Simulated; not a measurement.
## TiRh: the spin part of the Knight shift

Aim: the contact shift that conduction electrons give to the nuclei of TiRh, and how far it is converged.

Program: an electronic-structure code. Level of theory: DFT, PBE, plane-wave PAW, default files (PAW set soft_2), collinear spin, scalar-relativistic. Results are calculated unless marked as measured.

### Step 1. The structure

The structure is tetragonal, space group P4/mmm (No. 123). The conventional cell has a = 2.988 Å, b = 2.988 Å, c = 3.350 Å, α = 90.00°, β = 90.00°, γ = 90.00°. Nearest to Rh lie 8 Ti at 2.70 Å and 4 Rh at 2.99 Å. Nearest to Ti lie 8 Rh at 2.70 Å and 4 Ti at 2.99 Å. Farther neighbours are not listed.

The cell is an entry of the Crystallography Open Database; it need not be the form that is stable at ambient conditions.

### Step 2. Applying a field to the spins

A field acting on the spins alone polarises the electrons at the Fermi level, and through exchange the cores. The spin density that this leaves at a nucleus gives the contact field (2μ₀/3) μB ρ_s, and its ratio to B is the isotropic contact shift K; the spin-dipolar anisotropy is not included. The field, 300 T, is far above laboratory fields so that the moment stands clear of numerical noise; it splits the spins by 35 meV, against a smearing of 100 meV. The net moment comes from states near the Fermi level, so the mesh must be dense.

The input, input.yaml:

```yaml
crystal:
  lattice:
    - [2.988, 0.0, 0.0]
    - [0.0, 2.988, 0.0]
    - [0.0, 0.0, 3.35]
  atoms:
    - { symbol: Rh, position: [0.0, 0.0, 0.0] }
    - { symbol: Ti, position: [0.5, 0.5, 0.5] }
kpoints:
  mp_grid: { grid: [18, 18, 16] }
scf:
  lower_state_search: "off"
  occupations: { method: fermi_dirac, width: 0.1 }
  convergence: { dr2_threshold: 1.0e-10 }
hamiltonian:
  xc: pbe
output:
  efg: { contact_densities: true, quadrupole_moments_barn: { Ti: 0.302 } }
  forces: false
  dos: { de: 0.02 }
  write_density: true
  write_potential: true
  elf: true
  volumetric_format: npy
magnetization:
  spin_polarized: true
  magnetic_field: 300
```

Launch:

```
$ dft run input.yaml --threads 4 --pin off --max-ram 8192MiB --backend cpu --events-out ev --progress --plain --runs-dir out
```

Numbers of over 12 decimals in the logs are rounded to 6 here.

The program printed:

```text
[a pick of lines, long numbers rounded; other set-up, energy and force rows are left out]
Functional definition: PBE
Basis set: ecut = 420 eV, 575 PW (Γ)
Symmetry: 16 space group operations
k-points: 495 of 5184
SCF iter   1: F=—  HF=-8909.536159 eV  |F-HF|=—  |Δ(HF+E_count)|=         —  Δρ=1.91e-1 (↑1.91e-1 ↓1.91e-1)  dr2=7.30e1  dr2_m=7.06e-4  M=0.054 μB ∫|m|=0.054 μB  β_m=1.00  ethr=3.10e-3  ⟨swp⟩=4.4  Hψ=77765  notcnv=0
preconditioner: auto → none  [metal: Δε(μ)=0.002 eV  Ē_g=5.917 eV  σ=0.100 eV  W_gap=0.01  n_scr=6 (ndim 8)  ℏωp=24.5 eV  f_vac=0.000  D(μ)=3.09/eV (n_scr^D=40)  sad-step TF]
SCF iter   2: F=—  HF=-8904.865069 eV  |F-HF|=—  |Δ(HF+E_count)|=    4.67e0  Δρ=6.10e-2 (↑6.10e-2 ↓6.07e-2)  dr2=5.76e0  dr2_m=8.13e-5  M=0.041 μB ∫|m|=0.041 μB  β_m=0.30  ethr=3.10e-3  ⟨swp⟩=3.0  Hψ=52480  notcnv=0
SCF iter   3: F=—  HF=-8902.031730 eV  |F-HF|=—  |Δ(HF+E_count)|=    2.83e0  Δρ=7.12e-2 (↑6.82e-2 ↓7.12e-2)  dr2=9.13e-2  dr2_m=1.30e0  M=2.621 μB ∫|m|=2.621 μB  ethr=3.10e-3  ⟨swp⟩=2.2  Hψ=44062  notcnv=0  defer=72
SCF iter   4: F=—  HF=-8903.761012 eV  |F-HF|=—  |Δ(HF+E_count)|=         —  Δρ=5.43e-2 (↑5.43e-2 ↓4.58e-2)  dr2=5.46e-1  dr2_m=5.69e-1  M=0.879 μB ∫|m|=0.886 μB  β_m=0.30  ethr=3.15e-4  ⟨swp⟩=2.1  Hψ=35084  notcnv=0  defer=170
SCF iter   5: F=—  HF=-8903.963158 eV  |F-HF|=—  |Δ(HF+E_count)|=   2.02e-1  Δρ=4.64e-2 (↑4.64e-2 ↓3.36e-2)  dr2=1.37e0  dr2_m=2.58e-1  M=0.892 μB ∫|m|=0.898 μB  β_m=0.30  ethr=3.15e-4  ⟨swp⟩=2.7  Hψ=43326  notcnv=1  defer=162
SCF iter   6: F=—  HF=-8903.931068 eV  |F-HF|=—  |Δ(HF+E_count)|=   3.21e-2  Δρ=2.90e-2 (↑2.90e-2 ↓2.90e-2)  dr2=1.56e-1  dr2_m=1.94e-1  M=0.715 μB ∫|m|=0.723 μB  β_m=0.30  ethr=3.15e-4  ⟨swp⟩=2.1  Hψ=40106  notcnv=0  defer=35
SCF iter   7: F=—  HF=-8903.984439 eV  |F-HF|=—  |Δ(HF+E_count)|=   5.34e-2  Δρ=2.12e-2 (↑1.94e-2 ↓2.12e-2)  dr2=6.06e-3  dr2_m=1.09e-1  M=0.659 μB ∫|m|=0.667 μB  β_m=0.30  ethr=3.15e-4  ⟨swp⟩=2.6  Hψ=34296  notcnv=0  defer=5
SCF iter   8: F=—  HF=-8904.019072 eV  |F-HF|=—  |Δ(HF+E_count)|=   3.46e-2  Δρ=1.60e-2 (↑1.60e-2 ↓1.59e-2)  dr2=5.35e-4  dr2_m=6.96e-2  M=0.590 μB ∫|m|=0.599 μB  β_m=0.30  ethr=2.09e-5  ⟨swp⟩=2.0  Hψ=40317  notcnv=0  defer=5
SCF iter   9: F=—  HF=-8904.036117 eV  |F-HF|=—  |Δ(HF+E_count)|=   1.70e-2  Δρ=1.29e-2 (↑1.29e-2 ↓1.27e-2)  dr2=6.54e-4  dr2_m=4.48e-2  M=0.534 μB ∫|m|=0.544 μB  β_m=0.59  ethr=1.85e-6  ⟨swp⟩=2.3  Hψ=31133  notcnv=0  defer=5
SCF iter  10: F=—  HF=-8904.120586 eV  |F-HF|=—  |Δ(HF+E_count)|=   8.45e-2  Δρ=1.89e-2 (↑1.89e-2 ↓1.53e-2)  dr2=5.27e-1  dr2_m=7.54e-3  M=0.298 μB ∫|m|=0.308 μB  β_m=0.30  ethr=1.85e-6  ⟨swp⟩=3.0  Hψ=48521  notcnv=0  defer=5  recentre
[...]
SCF iter  12: F=—  HF=-8904.073420 eV  |F-HF|=—  |Δ(HF+E_count)|=   5.49e-3  Δρ=2.13e-3 (↑1.73e-3 ↓2.13e-3)  dr2=1.26e-4  dr2_m=1.01e-3  M=0.189 μB ∫|m|=0.198 μB  β_m=0.85  ethr=6.61e-7  ⟨swp⟩=2.0  Hψ=38619  notcnv=0  defer=2
SCF iter  13: F=—  HF=-8904.074876 eV  |F-HF|=—  |Δ(HF+E_count)|=   1.46e-3  Δρ=7.37e-4 (↑7.37e-4 ↓5.68e-4)  dr2=1.07e-4  dr2_m=9.51e-5  M=0.092 μB ∫|m|=0.093 μB  β_m=0.87  ethr=4.35e-7  ⟨swp⟩=2.6  Hψ=37790  notcnv=0  defer=2
SCF iter  14: F=—  HF=-8904.074930 eV  |F-HF|=—  |Δ(HF+E_count)|=   5.37e-5  Δρ=2.78e-4 (↑2.78e-4 ↓1.83e-4)  dr2=2.59e-5  dr2_m=1.05e-5  M=0.107 μB ∫|m|=0.107 μB  β_m=0.86  ethr=3.69e-7  ⟨swp⟩=2.0  Hψ=31424  notcnv=0  defer=2
SCF iter  15: F=—  HF=-8904.074934 eV  |F-HF|=—  |Δ(HF+E_count)|=   4.55e-6  Δρ=7.37e-5 (↑7.37e-5 ↓6.51e-5)  dr2=9.30e-7  dr2_m=1.11e-6  M=0.111 μB ∫|m|=0.112 μB  β_m=0.93  ethr=8.94e-8  ⟨swp⟩=2.5  Hψ=32192  notcnv=0  defer=2
SCF iter  16: F=—  HF=-8904.074936 eV  |F-HF|=—  |Δ(HF+E_count)|=   1.45e-6  Δρ=2.83e-5 (↑2.83e-5 ↓2.82e-5)  dr2=5.84e-7  dr2_m=5.98e-8  M=0.109 μB ∫|m|=0.110 μB  β_m=0.80  ethr=3.21e-9  ⟨swp⟩=2.0  Hψ=35439  notcnv=0  defer=2
SCF iter  17: F=—  HF=-8904.074936 eV  |F-HF|=—  |Δ(HF+E_count)|=   1.02e-7  Δρ=1.26e-5 (↑1.26e-5 ↓9.71e-6)  dr2=1.17e-7  dr2_m=1.04e-8  M=0.109 μB ∫|m|=0.110 μB  β_m=0.74  ethr=2.01e-9  ⟨swp⟩=2.0  Hψ=34796  notcnv=0  defer=2
SCF iter  18: F=—  HF=-8904.074936 eV  |F-HF|=—  |Δ(HF+E_count)|=   1.26e-8  Δρ=7.24e-6 (↑7.24e-6 ↓5.69e-6)  dr2=7.21e-8  dr2_m=1.37e-9  M=0.109 μB ∫|m|=0.110 μB  β_m=0.59  ethr=4.04e-10  ⟨swp⟩=2.5  Hψ=32654  notcnv=0  defer=2
SCF iter  19: F=—  HF=-8904.074936 eV  |F-HF|=—  |Δ(HF+E_count)|=   5.97e-9  Δρ=1.69e-6 (↑1.69e-6 ↓1.04e-6)  dr2=3.71e-10  dr2_m=4.49e-10  M=0.109 μB ∫|m|=0.110 μB  β_m=0.69  ethr=2.49e-10  ⟨swp⟩=1.0  Hψ=20790  notcnv=0  defer=2
SCF iter  20: F=—  HF=-8904.074936 eV  |F-HF|=—  |Δ(HF+E_count)|=  6.51e-10  Δρ=6.06e-7 (↑5.69e-7 ↓6.06e-7)  dr2=1.97e-10  dr2_m=6.46e-11  M=0.109 μB ∫|m|=0.110 μB  β_m=0.71  ethr=1.00e-12  ⟨swp⟩=3.0  Hψ=44107  notcnv=0
SCF iter  21: F=-8904.074936 eV  HF=-8904.074936 eV  |F-HF|=3.64e-12  |Δ(HF+E_count)|=  1.09e-10  Δρ=1.37e-7 (↑1.37e-7 ↓1.33e-7)  dr2=3.88e-12  dr2_m=4.38e-12  M=0.109 μB ∫|m|=0.110 μB  ethr=1.00e-12  ⟨swp⟩=1.0  Hψ=53678  notcnv=0
SCF converged after 21 iterations
Magnetization: 0.1090 μB (14.5545 up, 14.4455 down)
Absolute magnetization: 0.1093 μB (∫|ρ↑−ρ↓|, with the PAW one-centre terms)
Per-site moments (μB) at R_I (Å): [(0.020703, 1.112198), (0.068963, 1.112198)]
Free energy (F): -8904.074936 eV
Fermi energy:    18.462233 eV
--- PAW observables at the nuclei: V_zz in 10²¹ V/m², potentials from the cell's mean, atoms counted from 1 ---
  atom   1  Rh V_zz =    +2.210303   η = 0.0000   by run symmetry: allowed
            electrostatic potential = -7024.741746 V   contact ρ = 789900.576389 e/Å³   contact ρ_s (e/Å³): all electrons +0.032135, valence +0.068799
  atom   2  Ti V_zz =    -0.406970   η = 0.0000   by run symmetry: allowed   C_q = -2.9718 MHz
            electrostatic potential = -2536.550320 V   contact ρ = 56791.075794 e/Å³   contact ρ_s (e/Å³): all electrons -0.015030, valence +0.117938
--- Band table (eV; the first three rows and the last of 990) ---
  k-point 0 ↑: bands = ["-60.4015", "-39.0153", "-28.2779", "-28.2461", "-28.2461", "-15.2144", "-15.1150", "-15.1150", "11.0229", "13.2568", "13.3834", "16.0115", "16.0115", "16.6858", "18.7418", "19.6505", "20.9520", "21.0440", "21.0440", "24.9461", "28.3229"]
  k-point 1 ↑: bands = ["-60.4014", "-39.0152", "-28.2788", "-28.2460", "-28.2460", "-15.2187", "-15.1151", "-15.1151", "11.0885", "13.2957", "13.4099", "16.0157", "16.0157", "16.6992", "18.6898", "19.6411", "20.9300", "20.9553", "20.9553", "24.6872", "28.4891"]
  k-point 2 ↑: bands = ["-60.4012", "-39.0148", "-28.2817", "-28.2455", "-28.2455", "-15.2311", "-15.1154", "-15.1154", "11.2823", "13.4087", "13.4880", "16.0285", "16.0285", "16.7380", "18.5399", "19.6073", "20.7160", "20.7160", "20.8667", "24.0156", "28.9605"]
  k-point 494 ↓: bands = ["-60.3303", "-38.8477", "-28.3097", "-28.3097", "-28.2367", "-15.2628", "-15.2628", "-15.1657", "14.2389", "14.6545", "14.6545", "16.4886", "16.9630", "16.9630", "17.4955", "18.1037", "20.7686", "21.3520", "26.9929", "27.5672", "27.5672"]
```

Wall time 21 s (4 threads of Arm Neoverse V1, shared host); peak memory 0.74 GiB.

The moment is 0.109 μB a cell, a spin susceptibility of 101 × 10⁻⁶ emu per mole of atoms. With 7.769 T for 1 e/Å³:

```csv
site,nucleus,contact shift (ppm),from valence states,rest (mostly cores)
Rh,103Rh,832,1780,-950
Ti,47Ti,-389,3050,-3440
```

The split depends on the files: semicore shells that they treat as valence count in the first part.

Spin density in the ac plane at fractional y = 0.000, with atoms of Rh within 0.2 Å of it.

Ten even steps from '_' (-0.01 × 1e-2 e/Å³) to '@' (2.95 × 1e-2 e/Å³):
```
==--++==::____________::==++--
**--....________________....--
++--..____________________..--
::..________________________..
..____________________________
______________....____________
____________........__________
____________........__________
____________........__________
____________........__________
______________....____________
..____________________________
::..________________________..
++--..____________________..--
**--....________________....--
==--++==::____________::==++--
==**@@##--..________..--##@@**
```
Columns run along a (3.0 Å), rows up along c (3.4 Å). Atoms in or near the plane, at fractional coordinates: Rh at (0.00, 0.00).

### Step 3. Is the response linear?

The shift is a ratio that holds only while the moment grows in step with the field, so the field is doubled.

Edit input.yaml of step 2 so:

```diff
@@ -19,9 +19,4 @@
   forces: false
-  dos: { de: 0.02 }
-  write_density: true
-  write_potential: true
-  elf: true
-  volumetric_format: npy
 magnetization:
   spin_polarized: true
-  magnetic_field: 300
+  magnetic_field: 600
```

The program printed:

```text
[a pick of lines, long numbers rounded; other set-up, energy and force rows are left out]
[...]
Basis set: ecut = 420 eV, 575 PW (Γ)
Symmetry: 16 space group operations
k-points: 495 of 5184
[...]
SCF converged after 22 iterations
Magnetization: 0.2105 μB (14.6052 up, 14.3948 down)
Absolute magnetization: 0.2110 μB (∫|ρ↑−ρ↓|, with the PAW one-centre terms)
Per-site moments (μB) at R_I (Å): [(0.040083, 1.112198), (0.132909, 1.112198)]
Free energy (F): -8904.077725 eV
Fermi energy:    18.458118 eV
[...]
atom   1  Rh V_zz =    +2.292864   η = 0.0000   by run symmetry: allowed
[...]
atom   2  Ti V_zz =    -0.403043   η = 0.0000   by run symmetry: allowed   C_q = -2.9432 MHz
[...]
```

Run time: 18 s. Hardware: 4 threads; peak memory 0.74 GiB; 67 s of CPU time.

The moment goes from 0.109 to 0.210 μB, a factor of 1.93, and the shift of Rh from 832 to 812 ppm. The response is not linear at these fields, so the values depend on the field used.

### Step 4. How settled the numbers are

Each row names what differs in the settings from the first run, the PAW files staying the same unless named (PBE, default files (PAW set soft_2), mesh 18×18×16, fermi dirac smearing of 0.1 eV, cutoff 420 eV, 300 T). Shifts in ppm; times on 4 threads of Arm Neoverse V1, shared host.

| run | time | χ_s (10⁻⁶ emu/mol) | Rh | Ti |
| --- | --- | --- | --- | --- |
| first run | 21 s | 101 | 832 | -389 |
| fermi dirac 0.05 eV | 18 s | 140 | 1890 | -401 |
| LDA | 16 s | 83.0 | 1900 | -295 |
| volume × 1.040 | 21 s | 111 | 663 | -526 |
| 1000 T | 18 s | 91.6 | 778 | -338 |

### Step 5. Results

```
103Rh contact shift : 832 ppm
47Ti contact shift  : -389 ppm
spin susceptibility : 101 × 10⁻⁶ emu per mole of atoms
```

**Reading.** The spin part of the Knight shift is 832 ppm on Rh and -389 ppm on Ti in the first run. For its size, with shifts under 60 ppm counted as 60, Rh moves most with the settings. No row of the table has a finer mesh on this cell, so the value may still hold a sampling error. Narrowing the smearing to 0.05 eV on the same mesh changes the shift of Rh by +128 %; a narrower smearing also needs a finer mesh, so this mixes a real change with noise. Another functional changes the shift of Rh by +128 % (LDA). Over the rows of this table on the first cell the shift spans 778 to 1900 ppm on Rh and -401 to -295 ppm on Ti. On Rh the cores give a negative part that offsets part of the valence part, as is usual where d states carry the induced moment. On Ti the cores give a negative part that outweighs the valence part, as is usual where d states carry the induced moment. 2 further runs of this session (failed, refused or on trial settings) are not shown. The orbital shift is left out; on d- and f-block metals such as Rh and Ti it can be large.

[Logs are printed without paths, hosts, clocks, repeated set-up lines and the standing remarks that a program may print on its own settings, such as how far it seeks lower states.]

[Hosts, paths, dates, database ids (printed as entryN), source tags and the programs' standing remarks are cut or masked in the printed files.]
